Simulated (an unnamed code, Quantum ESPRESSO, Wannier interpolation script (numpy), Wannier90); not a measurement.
## HfCo: intrinsic Hall effects

Aim: the intrinsic anomalous Hall and Nernst conductivities of HfCo, and how far they are converged.

Calculated with the unnamed code; PBE, plane waves, spinors with spin–orbit coupling; Wannier interpolation.

**1. Set-up**

It takes space group Pm-3m (No. 221, cubic). The conventional cell has a = 3.164 Å, b = 3.164 Å, c = 3.164 Å, α = 90.00°, β = 90.00°, γ = 90.00°. Nearest to Hf lie 8 Co at 2.74 Å. Nearest to Co lie 8 Hf at 2.74 Å. Farther neighbours are not listed.

The cell is taken from the Crystallography Open Database. 

**2. The state with spin–orbit coupling**

Anomalous and spin Hall currents need spin–orbit coupling here, so the states are spinors from the start. The run fixes the density and the energy scale for the windows of the Wannier step. With the coupling on, the direction of the moments lowers the symmetry and decides which components may be finite. A path through the zone is solved too, as a test for the model.

Starting order: parallel moments, majority spin along (0.00, 0.00, 1.00).

input.yaml reads:

```yaml
crystal:
  lattice:
    - [3.164, 0.0, 0.0]
    - [0.0, 3.164, 0.0]
    - [0.0, 0.0, 3.164]
  atoms:
    - { symbol: Hf, position: [0.5, 0.5, 0.5] }
    - { symbol: Co, position: [0.0, 0.0, 0.0], spin: 2.0, spin_axis: [0.0, 0.0, 1.0] }
kpoints:
  mp_grid: { grid: [7, 7, 7] }
  band_path:
    path:
      - [0.0, 0.0, 0.0]
      - [0.0, 0.5, 0.0]
      - [0.5, 0.5, 0.0]
      - [0.0, 0.0, 0.0]
      - [0.5, 0.5, 0.5]
      - [0.0, 0.5, 0.0]
    npoints: 15
scf:
  occupations: { method: fermi_dirac, width: 0.05 }
  n_extra_bands: 25
  max_iter: 120
hamiltonian:
  xc: pbe
  pseudopotentials: { kind: nc_fr }
magnetization:
  noncollinear: true
  spin_orbit: true
basis:
  ecutwfc: 1040.0
output:
  write_bands: true
  eigenvalues: true
checkpoint:
  write: ck
```

Run with:

```bash
dft run input.yaml --threads 2 --pin off --max-ram 6144MiB --backend cpu --events-out ev --progress --plain --runs-dir out
```

Numbers of over 12 decimals in the logs are rounded to 6 here.

Output:

```text
Warning: basis.ecutwfc = 1040 eV is below the records' recommended 1306.14654 eV, and the density's cutoff is lower with it unless basis.ecutrho_ratio is high enough to keep the records' density cutoff: compare with a run at a higher cutoff
scf.n_extra_bands = 25 over 29 filled bands (N_el = 29.0): the run solves 54 bands
Engine: dft, aarch64-unknown-linux-gnu
Pseudopotentials: kind: nc_fr
Pseudopotential: Hf, nc_fr, valence charge 12, recommended cutoff 789.130201 eV (normal), Hf.nc_fr.paw (PseudoDojo's, or run here from an input of PseudoDojo's: the run reads no file of this project's for it)
Pseudopotential: Co, nc_fr, valence charge 17, recommended cutoff 1306.14654 eV (normal), Co.nc_fr.paw (PseudoDojo's, or run here from an input of PseudoDojo's: the run reads no file of this project's for it)
Functional definition: PBE
  parameter kappa = 0.804
  parameter beta = 0.066725
  exchange = pbe_x(kappa = kappa, mu = beta*pi^2/3)
  correlation = pbe_c(beta = beta)
Crystal: 2 atoms, lattice volume = 31.674 Å³
Basis set: ecut = 1040 eV, 2469 PW (Γ)
Bands: 54, of which v1, the nominal top of the filled ones, is band 29 counted from 1 (28 counted from 0)
Symmetry: 8 space group operations + 8 with time reversal
Magnetic group: BNS 123.345 (UNI 1005), of the structure as read, at distance tolerance 3.2e-5 Å
k-points: 40 of 343 (time reversal used)
Projection manifold: j_resolved (fully-relativistic pseudo-atomic orbitals)
Non-local potential: Hf, projectors of the file, l = 0: 2, l = 1: 4, l = 2: 4, l = 3: 4
Non-local potential: Co, projectors of the file, l = 0: 2, l = 1: 4, l = 2: 4
Initial density: superposition of atomic densities (chi_scale 0.1, normalization cell)
Starting moments: Σ|m| = 2 μB on 1 of 2 sites
Initial wavefunctions: pseudopotential atomic-orbital guess
Functional: x = pbe(κ = 0.804, μ = 0.219515), c = pbe(β = 0.066725)
SCF iter   1: F=—  HF=-5703.806003 eV  |F-HF|=—  |Δ(HF+E_count)|=         —  Δρ=1.97e-1  dr2=9.87e0  dr2_m=2.83e0  ethr=3.10e-3  |M|=4.55e-1 ∫|m|=7.38e-1 μB  |m|>n=0.0e0 m-floor=0.0e0 τ_xc=0.0e0 mc-row=0.0e0  β_m=0.30  ⟨swp⟩=7.0  Hψ=11516  notcnv=0  defer=483
preconditioner: auto → none  [metal: Δε(μ)=0.016 eV  Ē_g=18.765 eV  σ=0.050 eV  W_gap=0.08  n_scr=6 (ndim 8)  ℏωp=27.2 eV  f_vac=0.000  D(μ)=2.56/eV (n_scr^D=26)  sad-step TF]
SCF iter   2: F=—  HF=-5703.194765 eV  |F-HF|=—  |Δ(HF+E_count)|=   6.11e-1  Δρ=1.16e-1  dr2=2.15e0  dr2_m=7.03e-1  ethr=3.10e-3  |M|=9.62e-1 ∫|m|=1.27e0 μB  |m|>n=0.0e0 m-floor=0.0e0 τ_xc=3.3e-4 mc-row=0.0e0  β_m=0.30  ⟨swp⟩=2.5  Hψ=3388  notcnv=0  defer=604
SCF iter   3: F=—  HF=-5702.901022 eV  |F-HF|=—  |Δ(HF+E_count)|=   2.94e-1  Δρ=7.90e-2  dr2=2.57e-1  dr2_m=4.53e-1  ethr=3.10e-3  |M|=8.27e-1 ∫|m|=1.12e0 μB  |m|>n=0.0e0 m-floor=0.0e0 τ_xc=8.4e-4 mc-row=0.0e0  β_m=0.30  ⟨swp⟩=2.3  Hψ=3436  notcnv=0  defer=590
SCF iter   4: F=—  HF=-5702.863713 eV  |F-HF|=—  |Δ(HF+E_count)|=   3.73e-2  Δρ=5.34e-2  dr2=5.81e-2  dr2_m=2.07e-1  ethr=8.85e-4  |M|=8.86e-1 ∫|m|=1.16e0 μB  |m|>n=0.0e0 m-floor=0.0e0 τ_xc=1.5e-3 mc-row=0.0e0  β_m=1.00  ⟨swp⟩=3.4  Hψ=3424  notcnv=0  defer=590
SCF iter   5: F=—  HF=-5702.911833 eV  |F-HF|=—  |Δ(HF+E_count)|=   4.81e-2  Δρ=2.08e-2  dr2=1.89e-1  dr2_m=2.78e-2  ethr=2.00e-4  |M|=7.44e-1 ∫|m|=1.05e0 μB  |m|>n=0.0e0 m-floor=0.0e0 τ_xc=1.9e-3 mc-row=0.0e0  β_m=0.30  ⟨swp⟩=3.3  Hψ=3596  notcnv=0  defer=590
SCF iter   6: F=—  HF=-5702.895754 eV  |F-HF|=—  |Δ(HF+E_count)|=   1.61e-2  Δρ=7.57e-3  dr2=1.17e-2  dr2_m=4.30e-3  ethr=2.00e-4  |M|=8.21e-1 ∫|m|=1.11e0 μB  |m|>n=0.0e0 m-floor=0.0e0 τ_xc=2.5e-3 mc-row=0.0e0  β_m=1.00  ⟨swp⟩=2.1  Hψ=2971  notcnv=0  defer=588
SCF iter   7: F=—  HF=-5702.896004 eV  |F-HF|=—  |Δ(HF+E_count)|=   2.50e-4  Δρ=2.40e-3  dr2=3.55e-4  dr2_m=5.23e-4  ethr=4.05e-5  |M|=8.09e-1 ∫|m|=1.09e0 μB  |m|>n=0.0e0 m-floor=0.0e0 τ_xc=3.1e-3 mc-row=0.0e0  β_m=0.30  ⟨swp⟩=1.8  Hψ=1830  notcnv=0  defer=588
SCF iter   8: F=—  HF=-5702.896152 eV  |F-HF|=—  |Δ(HF+E_count)|=   1.47e-4  Δρ=1.85e-3  dr2=1.04e-3  dr2_m=3.17e-4  ethr=1.22e-6  |M|=8.10e-1 ∫|m|=1.09e0 μB  |m|>n=0.0e0 m-floor=0.0e0 τ_xc=3.6e-3 mc-row=0.0e0  β_m=0.30  ⟨swp⟩=2.5  Hψ=2591  notcnv=0  defer=588
Mixer restart at iter 8: flushing history
spin-set hold released at iteration 8 (site moments contracting): the magnetisation degrees of freedom join the quasi-Newton model from the next iteration; the mixer history was flushed
SCF iter   9: F=—  HF=-5702.896695 eV  |F-HF|=—  |Δ(HF+E_count)|=   5.44e-4  Δρ=5.54e-3  dr2=8.92e-3  dr2_m=1.27e-3  ethr=1.22e-6  |M|=7.88e-1 ∫|m|=1.07e0 μB  |m|>n=0.0e0 m-floor=0.0e0 τ_xc=4.0e-3 mc-row=0.0e0  β_m=0.12  ⟨swp⟩=3.0  Hψ=3292  notcnv=0  defer=588  recentre
SCF iter  10: F=—  HF=-5702.896128 eV  |F-HF|=—  |Δ(HF+E_count)|=   5.67e-4  Δρ=1.81e-3  dr2=4.40e-4  dr2_m=2.94e-4  ethr=1.22e-6  |M|=8.07e-1 ∫|m|=1.09e0 μB  |m|>n=0.0e0 m-floor=0.0e0 τ_xc=3.9e-3 mc-row=0.0e0  β_m=0.05  ⟨swp⟩=2.8  Hψ=3094  notcnv=0  defer=588
SCF iter  11: F=—  HF=-5702.896124 eV  |F-HF|=—  |Δ(HF+E_count)|=   4.26e-6  Δρ=1.87e-3  dr2=4.58e-5  dr2_m=2.93e-4  ethr=1.22e-6  |M|=8.03e-1 ∫|m|=1.08e0 μB  |m|>n=0.0e0 m-floor=0.0e0 τ_xc=4.2e-3 mc-row=0.0e0  β_m=0.06  ⟨swp⟩=1.0  Hψ=1575  notcnv=0  defer=588
SCF iter  12: F=—  HF=-5702.896277 eV  |F-HF|=—  |Δ(HF+E_count)|=   1.53e-4  Δρ=1.51e-3  dr2=1.51e-5  dr2_m=1.87e-4  ethr=1.58e-7  |M|=8.00e-1 ∫|m|=1.08e0 μB  |m|>n=0.0e0 m-floor=0.0e0 τ_xc=4.6e-3 mc-row=0.0e0  β_m=0.13  ⟨swp⟩=2.0  Hψ=2201  notcnv=0  defer=588
SCF iter  13: F=—  HF=-5702.896343 eV  |F-HF|=—  |Δ(HF+E_count)|=   6.62e-5  Δρ=7.90e-4  dr2=4.66e-6  dr2_m=4.68e-5  ethr=5.22e-8  |M|=7.95e-1 ∫|m|=1.07e0 μB  |m|>n=0.0e0 m-floor=0.0e0 τ_xc=5.5e-3 mc-row=0.0e0  β_m=0.56  ⟨swp⟩=2.0  Hψ=2739  notcnv=0  defer=588
SCF iter  14: F=—  HF=-5702.896365 eV  |F-HF|=—  |Δ(HF+E_count)|=   2.19e-5  Δρ=5.18e-4  dr2=3.06e-5  dr2_m=2.03e-5  ethr=1.61e-8  |M|=7.89e-1 ∫|m|=1.06e0 μB  |m|>n=0.0e0 m-floor=0.0e0 τ_xc=6.0e-3 mc-row=0.0e0  β_m=0.78  ⟨swp⟩=2.5  Hψ=2968  notcnv=0  defer=588
SCF iter  15: F=—  HF=-5702.896373 eV  |F-HF|=—  |Δ(HF+E_count)|=   8.16e-6  Δρ=1.47e-4  dr2=4.73e-6  dr2_m=7.37e-7  ethr=1.61e-8  |M|=7.86e-1 ∫|m|=1.06e0 μB  |m|>n=0.0e0 m-floor=0.0e0 τ_xc=5.8e-3 mc-row=0.0e0  β_m=0.89  ⟨swp⟩=2.2  Hψ=2764  notcnv=0  defer=588
SCF iter  16: F=—  HF=-5702.896373 eV  |F-HF|=—  |Δ(HF+E_count)|=   5.39e-8  Δρ=1.02e-5  dr2=9.47e-9  dr2_m=1.94e-8  ethr=3.45e-10  |M|=7.86e-1 ∫|m|=1.06e0 μB  |m|>n=0.0e0 m-floor=0.0e0 τ_xc=5.7e-3 mc-row=0.0e0  β_m=0.94  ⟨swp⟩=12.1  Hψ=12848  notcnv=0
SCF iter  17: F=-5702.896373 eV  HF=-5702.896373 eV  |F-HF|=3.38e-9  |Δ(HF+E_count)|=   2.13e-8  Δρ=9.49e-6  dr2=8.57e-9  dr2_m=2.91e-9  ethr=3.26e-11  |M|=7.86e-1 ∫|m|=1.06e0 μB  |m|>n=0.0e0 m-floor=0.0e0 τ_xc=5.7e-3 mc-row=0.0e0  ⟨swp⟩=3.6  Hψ=4385  notcnv=0
SCF 1 converged in 17 iterations: F = -5702.896373 eV  dr2 = 8.57e-9
NSCF: frozen V_eff on 76 k-points
SCF converged after 17 iterations
Magnetization: |M| = 0.7862 μB,  M = (+0.0000, -0.0000, +0.7862) μB
Absolute magnetization: 1.0572 μB (∫|m|)
  site 0: m = (-0.0000, +0.0000, -0.0502) μB, |m| = 0.0502 μB  (R = 1.13 Å)
  site 1: m = (-0.0000, -0.0000, +0.9185) μB, |m| = 0.9185 μB  (R = 1.13 Å)
Free energy (F): -5702.896373 eV
Harris-Foulkes:  -5702.896373 eV  (|F-HF|=3.38e-9)
Internal energy: -5702.879032 eV  (E = F + TS)
E sigma→0 (E₀):  -5702.887703 eV
Entropy (-TS):   -0.017341 eV (-8.670 meV/atom)
Fermi energy:    17.141914 eV
--- Per-component energies (eV) ---
  E_band       = -386.819979
  E_kinetic    = 2238.429956
  E_local      = -4254.838871  (includes V_loc(G=0)·N_el)
  E_nonlocal   = -438.975975
  E_hartree    = 1444.613926
  E_xc         = -1151.953214
  E_vxc        = -820.664041  (∫ρ·V_xc dr)
  E_ewald      = -3540.154853
  E_smearing   = -0.017341  (= −TS)
  E_closure    = -0.000000  (closes the sum)
  Σ components = -5702.896373   (vs F -5702.896373, Δ=0.00e0)
--- Band table (eV; the first three rows and the last of 40) ---
  k-point 0: bands = [... 25 lower, 15.7974, 15.8476, 15.8886, 17.8022, 17.8022, 18.4432, 18.4433, 22.1844, ... 21 higher]
  k-point 1: bands = [... 25 lower, 15.7739, 15.8728, 15.9073, 17.6224, 17.8486, 18.1971, 18.5017, 20.8810, ... 21 higher]
  k-point 2: bands = [... 25 lower, 15.7366, 15.8585, 16.0492, 17.1322, 17.4467, 17.5036, 18.2184, 19.3915, ... 21 higher]
  k-point 39: bands = [... 25 lower, 15.1067, 15.2281, 15.2922, 15.8138, 15.8208, 17.1072, 17.1099, 22.2707, ... 21 higher]
```

It took 66 s on 2 threads of Arm Neoverse V2, shared host; peak memory 0.68 GiB; 2.2 min of CPU time.

Read from the output:

* Fermi energy: 17.14 eV
* magnetization: 0.7862 μB

Spin moment about the atom, smooth weight 0.5 Å wide by atom:

| atom | x (μB) | y (μB) | z (μB) | size |
| --- | --- | --- | --- | --- |
| Hf1 | 0.000 | 0.000 | -0.048 | 0.048 |
| Co2 | 0.000 | 0.000 | 0.860 | 0.860 |

The run ends ferromagnetic, in the typed pattern.

The cutoff lies under the one recommended for these potentials, to save time; total energies need not be converged at it.

**3. Wannier functions**

Hall sums need up to millions of k-points, far too many to solve directly. Wannier functions carry the Hamiltonian from a coarse mesh to any point. States in the frozen window are kept exactly on the mesh, and the wide outer window gives the s and p orbitals states to project on.

Trial orbitals: Hf 6s, Hf 6p, Hf 5d, Co 4s, Co 4p and Co 3d (36 spinor functions). The windows are counted from the Fermi energy of the run before: outer to 39.5 eV above it, frozen to 3.0 eV.

input.yaml, the sections that differ from step 2:

```yaml
kpoints:
  mp_grid: { grid: [7, 7, 7] }
checkpoint:
  read: ck
  post_process_only: true
output:
  wannier:
    kmesh: [4, 4, 4]
    projections:
      - { species: Hf, l: s, shell: 6 }
      - { species: Hf, l: p, shell: 6 }
      - { species: Hf, l: d, shell: 5 }
      - { species: Co, l: s, shell: 4 }
      - { species: Co, l: p, shell: 4 }
      - { species: Co, l: d, shell: 3 }
    seedname: w
    disentanglement:
      window: [8.71, 56.59]
      frozen_window: [8.71, 20.14]
      conv_tol: 1.0e-07
      mix: 0.5
    minimise: true
    conv_tol: 1.0e-05
    max_iter: 1500
    write_tb: true
    ahc: { kmesh: [16, 16, 16], sigma_tolerance_s_per_cm: 10.0 }
# crystal, scf, hamiltonian, magnetization, basis: as in step 2
```

Output:

```text
[...]
Hf: the file doesn't list 6p, so it is added from the neutral free atom
Co: the file doesn't list 4p, so it is added from the neutral free atom
[...]
Crystal: 2 atoms, lattice volume = 31.674 Å³
Basis set: ecut = 1040 eV, 2469 PW (Γ)
Bands: 54, of which v1, the nominal top of the filled ones, is band 29 counted from 1 (28 counted from 0)
Symmetry: 8 space group operations + 8 with time reversal
[...]
k-points: 40 of 343 (time reversal used)
Projection manifold: j_resolved (fully-relativistic pseudo-atomic orbitals)
[...]
Stability of the state it starts from, as read at its close in the noncollinear treatment: not read negative (Ritz values of 1 − χ₀K, real part plus size of imaginary part, from 0.27 to 0.42, by its mixing steps under the symmetry group of the SCF that read it)
Starting moments: Σ|m| = 2 μB on 1 of 2 sites; this step starts from the density that it was given
[...]
NSCF: frozen V_eff on 40 k-points
SCF 1: post-processed at a frozen density
[...]
WARN: eigensolver did not converge (k=0): 4 band(s) unlocked after 20 sweeps at ethr=2.75e-12 eV (storage-precision floor; scheduled 1.00e-12 eV) (lowest unlocked band 50, counted from 0; max residual 2.87e-5 eV among the unlocked bands, 2.87e-5 eV over every band; other slots of this pass that fall short are told together in one closing line; warning suppressed until the next SCF loop or pass starts)
WARN: eigensolver did not converge in 9 slots of this pass, the one above among them; of largest residual over every band (k=19): 2 band(s) unlocked (lowest unlocked band 52, counted from 0; max residual 1.75e0 eV among the unlocked bands, 1.75e0 eV over every band); of lowest unlocked band (k=0): band 50
the Wannier pass solved 20 of the 64 points of its mesh, and has the states at the others by symmetry: states obtained by the crystal's operations at points that were solved too leave a residual of 1.33e-12 eV (read by the count's bands and the next), within 1.11e-5 eV
[...]
post-processed at a frozen density (a non-self-consistent diagonalisation pass)
Frozen density: held to its close (this run's Kohn–Sham map moves it by 1.001 times the closing residual that it is held to, a close tighter than 2.5e-8 e/Å³ being held as that figure; up to 4 times is held)
Magnetization: |M| = 0.7862 μB,  M = (-0.0000, -0.0000, +0.7862) μB
Absolute magnetization: 1.0572 μB (∫|m|)
  site 0: m = (+0.0000, +0.0000, -0.0502) μB, |m| = 0.0502 μB  (R = 1.13 Å)
  site 1: m = (-0.0000, -0.0000, +0.9185) μB, |m| = 0.9185 μB  (R = 1.13 Å)
Free energy (F): -5702.896373 eV
[...]
Internal energy: -5702.879032 eV  (E = F + TS)
E sigma→0 (E₀):  -5702.887703 eV
Entropy (-TS):   -0.017341 eV (-8.670 meV/atom)
Fermi energy:    17.141914 eV
[...]
--- Band table (eV; the first three rows and the last of 40) ---
  k-point 0: bands = [... 25 lower, 15.7974, 15.8476, 15.8886, 17.8022, 17.8022, 18.4432, 18.4433, 22.1844, ... 21 higher]
  k-point 1: bands = [... 25 lower, 15.7739, 15.8728, 15.9073, 17.6224, 17.8486, 18.1971, 18.5017, 20.8810, ... 21 higher]
  k-point 2: bands = [... 25 lower, 15.7366, 15.8585, 16.0492, 17.1322, 17.4467, 17.5036, 18.2184, 19.3915, ... 21 higher]
  k-point 39: bands = [... 25 lower, 15.1067, 15.2281, 15.2922, 15.8138, 15.8208, 17.1072, 17.1099, 22.2707, ... 21 higher]
Wannier search: line search 1 of at most 1500: gauge-dependent spread (as the search counts it) 18.0006590 Å², largest recent change 8.1e0 Å² and fall left 8.3e-2 Å² against conv_tol 1.0e-5 Å², 0 stops escaped
```

It took 5.3 min on 2 threads; peak memory 1 GiB.

This step gave:

```yaml
gauge_invariant_spread: 29.01 Å²
total_spread: 35.36 Å²
line_searches_of_the_spread: 34
subspace_iterations: 95
mean_miss_of_frozen_states_between_mesh_points: 0.009067 eV
```

w.ahc.toml

```text
mesh = [16, 16, 16]
sigma_tolerance_s_per_cm = 10.0
# the errors of sigma are of its sum over the zone: they say nothing of the Wannier model that is summed
dis_n_iter = 95
dis_converged = true
minimise_n_iter = 34
minimise_converged = true
minimise_end = "settled"
b_vectors_match_mmn = true
fermi_source = "both-meshes"

[[fermi]]
fermi_ev = 17.1416
sigma_source = "wannier-interpolation"
sigma_s_per_cm = [-1.8827, 0.0366, 500.0664]

[fermi.scan]
fermi_ev = 17.1416
bz_sum = "stratified"
sigma_s_per_cm = [-1.8827, 0.0366, 500.0664]
sigma_error_s_per_cm = [2.3877, 2.3169, 3.9728]
stratified_sigma_s_per_cm = [-1.8827, 0.0366, 500.0664]
stratified_standard_error_s_per_cm = [2.3877, 2.3169, 3.9728]
near_crossing_error_s_per_cm = 9.7778
filled_states_min_max = [11, 16]
cells_refined = 1615

[fermi.scan.terms_ang2]
omega_bar = [0.0000, -0.0000, -0.0001]
d_a = [-0.0007, 0.0007, 0.0108]
d_d = [0.0031, -0.0007, -0.6614]
```

The run warns that some states missed the solver's threshold; the test on the path below shows whether that reached the model.

(Continued in part 2 of 3.)

[Logs and program files are shortened in this print: banners, set-up blocks, solver, clock and traceback lines can be left out without a mark of their own.]

[Logs are printed without paths, hosts, clocks, repeated set-up lines and the standing remarks that a program may print on its own settings, such as how far it seeks lower states.]

[Hosts, paths, dates, database ids (printed as entryN), source tags and the programs' standing remarks are cut or masked in the printed files.]

[Where a cell is said to come from a database of computed structures, the database is the Materials Project.]

[Lattice constants of own cells that a recipe calls measured were typed without a cited source.]

[This study's Quantum ESPRESSO runs used version 7.5.]
